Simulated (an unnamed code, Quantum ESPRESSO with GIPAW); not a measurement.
# Solid-state NMR of K2HS2NO6 by GIPAW

Wanted: NMR shieldings and quadrupolar couplings for each site of K2HS2NO6.

Calculated with Quantum ESPRESSO with GIPAW 8.0dev (patched build); DFT, PBEsol, plane-wave PAW (pslibrary 1.0.0 recipes), scalar-relativistic, GIPAW; a patched development version of the program.

## Step 1: The structure

The structure is monoclinic, space group C2/c (No. 15). The conventional cell has a = 12.430 Å, b = 7.458 Å, c = 7.175 Å, α = 90.00°, β = 91.18°, γ = 90.00°. Nearest to K lie 9 O at 2.66 to 3.26 Å and 1 H at 3.08 Å. Nearest to S lie 3 O at 1.46 to 1.48 Å and 1 N at 1.66 Å. O has 1 S at 1.47 Å and 3 K at 2.66 to 2.83 Å nearest. Nearest to O lie 1 S at 1.48 Å and 2 H at 2.32 to 3.24 Å and 3 K at 2.78 to 3.26 Å. Nearest to O lie 1 S at 1.46 Å and 1 H at 2.48 Å and 3 K at 2.89 to 3.12 Å. Nearest to N lie 1 H at 1.02 Å and 2 S at 1.66 Å. Farther neighbours and most contacts between anions are not listed.

The cell is an entry of the Crystallography Open Database; it need not be the form that is stable at ambient conditions.

This structure had its atoms relaxed beforehand (DFT, PBEsol, plane-wave PAW (pslibrary 1.0.0 recipes), Quantum ESPRESSO with GIPAW), starting from the database entry, since shieldings follow bond lengths closely.

## Step 2: Ground state

GIPAW is a response on top of the ground state, so the wavefunctions come first. Their errors pass straight into the induced current, hence the tight threshold. No empty states are asked for: the response is solved without them. The mesh has a spacing of 0.50 Å⁻¹ at most. The PAW files were made with ld1.x from the pslibrary 1.0.0 recipes, with GIPAW reconstruction switched on.

File scf.in:

```
&control
  calculation = 'scf'
  prefix = 'x'
  outdir = './tmp/'
  pseudo_dir = './'
/
&system
  ibrav = 0
  nat = 24
  ntyp = 5
  ecutwfc = 55
  ecutrho = 340
  nbnd = 72
/
&electrons
  conv_thr = 1.0d-10
  mixing_beta = 0.7
  electron_maxstep = 100
/
ATOMIC_SPECIES
  K 39.098 K.pbesol-spn-kjpaw_psl.1.0.0-gipaw.UPF
  S 32.060 S.pbesol-n-kjpaw_psl.1.0.0-gipaw.UPF
  O 15.999 O.pbesol-n-kjpaw_psl.1.0.0-gipaw.UPF
  N 14.007 N.pbesol-n-kjpaw_psl.1.0.0-gipaw.UPF
  H 1.008 H.pbesol-kjpaw_psl.1.0.0-gipaw.UPF
CELL_PARAMETERS angstrom
  6.21500000 -3.72900000 0.00000000
  6.21500000 3.72900000 0.00000000
  -0.14775786 0.00000000 7.17347842
ATOMIC_POSITIONS crystal
  K 0.98140515 0.70697357 0.13366189
  K 0.29302643 0.01859485 0.36633811
  K 0.01859485 0.29302643 0.86633811
  K 0.70697357 0.98140515 0.63366189
  S 0.57346330 0.22530298 0.13135346
  S 0.77469702 0.42653670 0.36864654
  S 0.42653670 0.77469702 0.86864654
  S 0.22530298 0.57346330 0.63135346
  O 0.65285907 0.04773967 0.26045459
  O 0.95226033 0.34714093 0.23954541
  O 0.34714093 0.95226033 0.73954541
  O 0.04773967 0.65285907 0.76045459
  O 0.71229280 0.17691549 0.96932717
  O 0.82308451 0.28770720 0.53067283
  O 0.28770720 0.82308451 0.03067283
  O 0.17691549 0.71229280 0.46932717
  O 0.35166901 0.30836397 0.08298902
  O 0.69163603 0.64833099 0.41701098
  O 0.64833099 0.69163603 0.91701098
  O 0.30836397 0.35166901 0.58298902
  N 0.57679627 0.42320373 0.25000000
  N 0.42320373 0.57679627 0.75000000
  H 0.43941608 0.56058392 0.25000000
  H 0.56058392 0.43941608 0.75000000
K_POINTS automatic
  2 2 2 0 0 0
```

On the command line:

```sh
mpirun -np 4 pw.x -nk 2 -in scf.in > scf.out
```

The log of the run:

```text
[...]
as large as its charge; the limit is 4.5
     Functions over the limit replaced by smooth ones with the moment of the charge, as mend_augmentation asks: 2
     This moves results (see INPUT_PW). Waves and levels in the save fit builds from 8.0dev_s219 on
     using ibrav=0 with symmetry is DISCOURAGED, use correct ibrav instead

     bravais-lattice index     =            0
     lattice parameter (alat)  =      13.6965  a.u.
     unit-cell volume          =    2243.8298 (a.u.)^3
     number of atoms/cell      =           24
     number of atomic types    =            5
     number of electrons       =       144.00
     number of Kohn-Sham states=           72
     kinetic-energy cutoff     =      55.0000  Ry
     charge density cutoff     =     340.0000  Ry
     scf convergence threshold =      1.0E-10
     mixing beta               =       0.7000
     number of iterations used =            8  plain     mixing
     Exchange-correlation= SLA-PW-PSX-PSC
                           (   1   4  10   8   0   0   0)
[...]
K                 9.00    39.09800     K ( 1.00)
     S                 6.00    32.06000     S ( 1.00)
     O                 6.00    15.99900     O ( 1.00)
     N                 5.00    14.00700     N ( 1.00)
     H                 1.00     1.00800     H ( 1.00)

      4 Sym. Ops., with inversion, found ( 2 have fractional translation)
[...]
number of k points=     6
[...]
Dense  grid:   237453 G-vectors     FFT dimensions: (  81,  81,  80)

     Smooth grid:   123643 G-vectors     FFT dimensions: (  72,  72,  72)

     Check: negative core charge=   -0.000004

     Initial potential from superposition of free atoms

     starting charge     143.9255, renormalised to     144.0000
     Starting wfcs are  106 randomized atomic wfcs

     Self-consistent Calculation

     iteration #  1     ecut=    55.00 Ry     beta= 0.70
     Davidson diagonalization with overlap
     ethr =  1.00E-02,  avg # of iterations =  2.0

     total energy              =   -1252.40891360 Ry
     estimated scf accuracy    <       7.72390753 Ry

     iteration #  2     ecut=    55.00 Ry     beta= 0.70
     Davidson diagonalization with overlap
     ethr =  5.36E-03,  avg # of iterations =  9.2

     total energy              =   -1256.51301933 Ry
     estimated scf accuracy    <      11.67899584 Ry

     iteration #  3     ecut=    55.00 Ry     beta= 0.70
     Davidson diagonalization with overlap
     ethr =  5.36E-03,  avg # of iterations =  2.0

     total energy              =   -1255.47113944 Ry
     estimated scf accuracy    <       3.11341374 Ry

[...]
total energy              =   -1258.12084285 Ry
[...]
iteration # 33     ecut=    55.00 Ry     beta= 0.70
     Davidson diagonalization with overlap
     ethr =  2.19E-13,  avg # of iterations =  2.0

     total energy              =   -1258.12084285 Ry
     estimated scf accuracy    <          5.3E-10 Ry

     iteration # 34     ecut=    55.00 Ry     beta= 0.70
     Davidson diagonalization with overlap
     ethr =  2.19E-13,  avg # of iterations =  5.2

     End of self-consistent calculation
     [one-electron energies left out]

!    total energy              =   -1258.12084285 Ry
     total all-electron energy =    -10020.753843 Ry
     estimated scf accuracy    <          1.6E-11 Ry

     The total energy is the sum of the following terms:
     one-electron contribution =    -311.37515233 Ry
     hartree contribution      =     228.60519688 Ry
     xc contribution           =    -167.81590708 Ry
     ewald contribution        =    -487.29569469 Ry
     one-center paw contrib.   =    -520.23928563 Ry

     convergence has been achieved in  34 iterations
[...]
JOB DONE.
```

Wall time 5.6 min (4 MPI ranks of Arm Neoverse V1, shared host); peak memory 1.5 GiB.

It converged in 34 cycles to an estimated accuracy of 2e-11 Ry, on 6 irreducible k-points.

## Step 3: GIPAW: job nmr

The job finds the current that a weak uniform field induces (applied as a long wave, q_gipaw) and the field that this current makes at each nucleus. On atoms with p or d valence electrons much of the paramagnetic part arises close to the nucleus, where the PAW partial waves rebuild the true states. pawproj makes the reconstruction use the PAW data sets' own projectors.

File nmr.in:

```
&inputgipaw
  job = 'nmr'
  prefix = 'x'
  tmp_dir = './tmp/'
  restart_mode = 'from_scratch'
  verbosity = 'low'
  q_gipaw = 0.01
  spline_ps = .true.
  conv_threshold = 1.0d-11
  use_nmr_macroscopic_shape = .false.
  pawproj(1) = .true.
  pawproj(2) = .true.
  pawproj(3) = .true.
  pawproj(4) = .true.
  pawproj(5) = .true.
/
```

On the command line:

```sh
mpirun -np 4 gipaw.x -in nmr.in > nmr.out
```

The log of the run:

```text
[banner, memory and clock lines left out]
[a note of our patched build left out]

     Parallelizing q-star over 1 images

     IMPORTANT: XC functional enforced from input :
     Exchange-correlation= PBESOL
                           (   1   4  10   8   0   0   0)
     Any further DFT definition will be discarded
     Please, verify this is what you really want

     In N.pbesol-n-kjpaw_psl.1.0.0-gipaw.UPF the largest augmentation function (projectors 1 and 4, L = 1) is 9.4 times
     as large as its charge; the limit is 4.5
     Functions over the limit replaced by smooth ones with the moment of the charge, as in the saved run: 2

     Check: negative core charge=   -0.000004
[...]
projs nearly linearly dependent: l=0  n1,n2= 1, 2  s=  0.99583929
[...]
projs nearly linearly dependent: l=0  n1,n2= 1, 2  s=  0.99970544
[...]
alpha_pv=     54.4707 eV

     spline_ps is .false., expect some extrapolation errors

     q-space interpolation up to    66.00 Rydberg

     GIPAW job: nmr
     NMR macroscopic correction: no
[...]
Computing the magnetic susceptibility     isolve=0    ethr=  0.1000E-10
     Starting from scratch
     k-point #    1 of     6      pool #  1    cpu time:       3.1
[...]
End of magnetic susceptibility calculation

     f-sum rule (1st term):
          -142.0973          0.0000         -0.0023
            -0.0000       -142.1565         -0.0000
            -0.0016          0.0000       -142.0840

     f-sum rule (2nd term):
            -2.9902         -0.0000          0.0016
            -0.0000         -2.9254          0.0000
             0.0009         -0.0000         -2.9960

     f-sum rule (should be  -145.0595):
          -145.0875          0.0000         -0.0007
            -0.0000       -145.0820         -0.0000
            -0.0006          0.0000       -145.0800

[... susceptibilities left out ...]
     Contributions to the NMR chemical shifts: -------------------------------

     Macroscopic shape contribution in ppm:                    0.00
             0.0000          0.0000          0.0000
             0.0000          0.0000          0.0000
             0.0000          0.0000          0.0000

     Core contribution in ppm:

     Atom  1  K   pos: (  1.445048 -0.141194  0.132290)  core sigma:        1192.38
     Atom  2  K   pos: (  0.259745 -0.141194  0.362578)  core sigma:        1192.38
     Atom  3  K   pos: (  0.249552  0.141194  0.857446)  core sigma:        1192.38
     Atom  4  K   pos: (  1.434855  0.141194  0.627158)  core sigma:        1192.38
     Atom  5  S   pos: (  0.682259 -0.179127  0.130005)  core sigma:         978.84
     Atom  6  S   pos: (  1.022534 -0.179127  0.364863)  core sigma:         978.84
     Atom  7  S   pos: (  1.012341  0.179127  0.859730)  core sigma:         978.84
     Atom  8  S   pos: (  0.672065  0.179127  0.624873)  core sigma:         978.84
     Atom  9  O   pos: (  0.595449 -0.311331  0.257781)  core sigma:         270.50
     Atom 10  O   pos: (  1.109344 -0.311331  0.237087)  core sigma:         270.50
     Atom 11  O   pos: (  1.099151  0.311331  0.731954)  core sigma:         270.50
     Atom 12  O   pos: (  0.585256  0.311331  0.752649)  core sigma:         270.50
     Atom 13  O   pos: (  0.742729 -0.275449  0.959378)  core sigma:         270.50
     Atom 14  O   pos: (  0.941678 -0.275449  0.525226)  core sigma:         270.50
     Atom 15  O   pos: (  0.951871  0.275449  0.030358)  core sigma:         270.50
     Atom 16  O   pos: (  0.752922  0.275449  0.464510)  core sigma:         270.50
     Atom 17  O   pos: (  0.564282 -0.022280  0.082137)  core sigma:         270.50
     Atom 18  O   pos: (  1.140511 -0.022280  0.412731)  core sigma:         270.50
     Atom 19  O   pos: (  1.130318  0.022280  0.907598)  core sigma:         270.50
     Atom 20  O   pos: (  0.554089  0.022280  0.577005)  core sigma:         270.50
     Atom 21  N   pos: (  0.852396 -0.079023  0.247434)  core sigma:         235.22
     Atom 22  N   pos: (  0.842203  0.079023  0.742302)  core sigma:         235.22
     Atom 23  H   pos: (  0.852396  0.062340  0.247434)  core sigma:           0.00
     Atom 24  H   pos: (  0.842203 -0.062340  0.742302)  core sigma:           0.00

     Bare contribution in ppm:

     Atom  1  K   pos: (  1.445048 -0.141194  0.132290)  bare sigma:         122.08
[...]
Atom  2  K   pos: (  0.259745 -0.141194  0.362578)  bare sigma:         122.08
[...]
Atom  3  K   pos: (  0.249552  0.141194  0.857446)  bare sigma:         122.08
[...]
Atom  4  K   pos: (  1.434855  0.141194  0.627158)  bare sigma:         122.08
[...]
Atom  5  S   pos: (  0.682259 -0.179127  0.130005)  bare sigma:         -57.33
[...]
Atom  6  S   pos: (  1.022534 -0.179127  0.364863)  bare sigma:         -57.33
[...]
Atom  7  S   pos: (  1.012341  0.179127  0.859730)  bare sigma:         -57.33
[...]
Atom  8  S   pos: (  0.672065  0.179127  0.624873)  bare sigma:         -57.33
[...]
Atom  9  O   pos: (  0.595449 -0.311331  0.257781)  bare sigma:          12.87
[...]
Atom  7  S   pos: (  1.012341  0.179127  0.859730)  para_lq sigma:          45.35
[...]
Atom  8  S   pos: (  0.672065  0.179127  0.624873)  para_lq sigma:          45.35
[...]
Atom  9  O   pos: (  0.595449 -0.311331  0.257781)  para_lq sigma:        -210.71
[...]
Atom 10  O   pos: (  1.109344 -0.311331  0.237087)  para_lq sigma:        -210.71
[...]
Atom 11  O   pos: (  1.099151  0.311331  0.731954)  para_lq sigma:        -210.71
[...]
Atom 12  O   pos: (  0.585256  0.311331  0.752649)  para_lq sigma:        -210.71
[...]
Atom 13  O   pos: (  0.742729 -0.275449  0.959378)  para_lq sigma:        -211.71
[...]
Atom 14  O   pos: (  0.941678 -0.275449  0.525226)  para_lq sigma:        -211.71
[...]
Atom 15  O   pos: (  0.951871  0.275449  0.030358)  para_lq sigma:        -211.71
[...]
Atom 16  O   pos: (  0.752922  0.275449  0.464510)  para_lq sigma:        -211.71
[...]
Atom 17  O   pos: (  0.564282 -0.022280  0.082137)  para_lq sigma:        -210.27
[...]
Atom 18  O   pos: (  1.140511 -0.022280  0.412731)  para_lq sigma:        -210.27
[...]
Atom 19  O   pos: (  1.130318  0.022280  0.907598)  para_lq sigma:        -210.27
[...]
Atom 20  O   pos: (  0.554089  0.022280  0.577005)  para_lq sigma:        -210.27
[...]
Atom 21  N   pos: (  0.852396 -0.079023  0.247434)  para_lq sigma:         -54.77
[...]
Atom 22  N   pos: (  0.842203  0.079023  0.742302)  para_lq sigma:         -54.77
[...]
Atom 23  H   pos: (  0.852396  0.062340  0.247434)  para_lq sigma:           0.00
[...]
Atom 24  H   pos: (  0.842203 -0.062340  0.742302)  para_lq sigma:           0.00
[...]
Total NMR chemical shifts in ppm: ---------------------------------------
     (adopting the Simpson convention for anisotropy and asymmetry)-----------

     Atom  1  K   pos: (  1.445048 -0.141194  0.132290)  Total sigma:        1197.17
          1189.8263         -2.1365          2.0471
            -1.4453       1201.1687          5.0290
             2.2697          2.4231       1200.5248

     K       1    anisotropy:    -12.45    eta:    0.7865
[...]
Atom  2  K   pos: (  0.259745 -0.141194  0.362578)  Total sigma:        1197.17
[... its tensor is left out ...]
     Atom  3  K   pos: (  0.249552  0.141194  0.857446)  Total sigma:        1197.17
[... its tensor is left out ...]
     Atom  4  K   pos: (  1.434855  0.141194  0.627158)  Total sigma:        1197.17
[... its tensor is left out ...]
     Atom  5  S   pos: (  0.682259 -0.179127  0.130005)  Total sigma:         135.88
            93.6685        -62.7727        -93.4124
           -81.9694        158.6060        -45.1698
           -97.0113        -31.2986        155.3627

     S       5    anisotropy:   -224.48    eta:    0.2341
[...]
Atom  6  S   pos: (  1.022534 -0.179127  0.364863)  Total sigma:         135.88
[... its tensor is left out ...]
     Atom  7  S   pos: (  1.012341  0.179127  0.859730)  Total sigma:         135.88
[... its tensor is left out ...]
     Atom  8  S   pos: (  0.672065  0.179127  0.624873)  Total sigma:         135.88
[... its tensor is left out ...]
     Atom  9  O   pos: (  0.595449 -0.311331  0.257781)  Total sigma:          48.13
            28.9359         20.3452        -35.8637
            30.8458         41.0655        -13.0527
           -33.6889        -30.5395         74.3925

     O       9    anisotropy:     90.08    eta:    0.4573
[...]
Atom 10  O   pos: (  1.109344 -0.311331  0.237087)  Total sigma:          48.13
[... its tensor is left out ...]
     Atom 11  O   pos: (  1.099151  0.311331  0.731954)  Total sigma:          48.13
[... its tensor is left out ...]
     Atom 12  O   pos: (  0.585256  0.311331  0.752649)  Total sigma:          48.13
[... its tensor is left out ...]
     Atom 13  O   pos: (  0.742729 -0.275449  0.959378)  Total sigma:          54.12
            39.2347         -7.2863        -40.7377
             3.8656         28.7317         35.8362
           -45.9346         33.6660         94.3937

     O      13    anisotropy:    111.16    eta:    0.3945
[...]
Atom 14  O   pos: (  0.941678 -0.275449  0.525226)  Total sigma:          54.12
[... its tensor is left out ...]
     Atom 15  O   pos: (  0.951871  0.275449  0.030358)  Total sigma:          54.12
[... its tensor is left out ...]
     Atom 16  O   pos: (  0.752922  0.275449  0.464510)  Total sigma:          54.12
[... its tensor is left out ...]
     Atom 17  O   pos: (  0.564282 -0.022280  0.082137)  Total sigma:          63.34
            66.1564        -28.0110         30.5097
           -58.7226        104.2568        -16.4123
            27.9456         11.4212         19.6071

     O      17    anisotropy:    108.28    eta:    0.6954
[...]
Atom 18  O   pos: (  1.140511 -0.022280  0.412731)  Total sigma:          63.34
[... its tensor is left out ...]
     Atom 19  O   pos: (  1.130318  0.022280  0.907598)  Total sigma:          63.34
[... its tensor is left out ...]
     Atom 20  O   pos: (  0.554089  0.022280  0.577005)  Total sigma:          63.34
[... its tensor is left out ...]
     Atom 21  N   pos: (  0.852396 -0.079023  0.247434)  Total sigma:          61.86
           109.6377          0.0000         38.0671
             0.0000          2.6411          0.0000
            34.0236          0.0000         73.2957

     N      21    anisotropy:    104.96    eta:    0.6925
[...]
Atom 22  N   pos: (  0.842203  0.079023  0.742302)  Total sigma:          61.86
[... its tensor is left out ...]
     Atom 23  H   pos: (  0.852396  0.062340  0.247434)  Total sigma:          13.32
            11.4377          0.0000          0.5098
             0.0000         16.5644          0.0000
             0.1338          0.0000         11.9615

     H      23    anisotropy:      4.86    eta:    0.2559
[...]
Atom 24  H   pos: (  0.842203 -0.062340  0.742302)  Total sigma:          13.32
[... its tensor is left out ...]
```

It took 37 min on 4 MPI ranks; peak memory 1.3 GiB; 2.5 h of CPU time.

The f-sum rule is met to 0.028 of 145.1 (0.02 %). Converged shieldings require that this miss be small, but a small miss does not prove them. This build smooths some augmentation functions of the files as it reads them, which, it says, moves results; by how much was not measured here.

From the symmetric part of each tensor, with principal values σ11 ≤ σ22 ≤ σ33: σ_iso is their mean, the span is σ33 − σ11 and the skew 3(σ_iso − σ22)/span. (gipaw.x prints an anisotropy in another convention.)

| site | atom no. | atoms in cell | σ_iso (ppm) | span (ppm) | skew |
| --- | --- | --- | --- | --- | --- |
| K | 1 | 4 | 1197.2 | 15.7 | -0.17 |
| S | 5 | 4 | 135.9 | 242.0 | -0.71 |
| O(1) | 9 | 4 | 48.1 | 103.8 | 0.47 |
| O(2) | 13 | 4 | 54.1 | 125.8 | 0.54 |
| O(3) | 17 | 4 | 63.3 | 133.4 | 0.25 |
| N | 21 | 2 | 61.9 | 129.2 | 0.25 |
| H | 23 | 2 | 13.32 | 5.28 | 0.69 |

The macroscopic shape term is switched off. For a spherical sample the valence susceptibility of this run would add about 8 ppm to every site, a rough estimate, since the susceptibility converges slowly and lacks part of the PAW terms. Differences within the crystal don't depend on it, but shieldings of different compounds can't be compared to better than a few ppm without it.

In this run the largest span is that of S (site symmetry 1), with principal values -13.8, 193.2 and 228.2 ppm.

How the isotropic values are made up (ppm). The core part is that of the free atom's core; bare is the current of the smooth valence states; the last two are what the PAW spheres add to the diamagnetic and the paramagnetic current:

| site | core | bare | reconstruction, dia | reconstruction, para |
| --- | --- | --- | --- | --- |
| K | 1192.4 | 122.1 | -3.5 | -113.8 |
| S | 978.8 | -57.3 | -4.4 | -781.3 |
| O(1) | 270.5 | 12.9 | 17.4 | -252.6 |
| O(2) | 270.5 | 14.5 | 17.4 | -248.2 |
| O(3) | 270.5 | 17.7 | 17.3 | -242.2 |
| N | 235.2 | -18.4 | 7.3 | -162.3 |
| H | 0.0 | 12.3 | 1.0 | 0.0 |

[end of part 1 of 2]

[Banner, clock, file and message-heading lines were taken out of the pw.x and gipaw.x logs.]

[Logs are printed without paths, hosts, clocks, repeated set-up lines and the standing remarks that a program may print on its own settings, such as how far it seeks lower states.]

[Hosts, paths, dates, database ids (printed as entryN), source tags and the programs' standing remarks are cut or masked in the printed files.]

[Where no reference line passes its bar on scatter, no shift is given, so a measured shift of this compound may stand uncompared.]
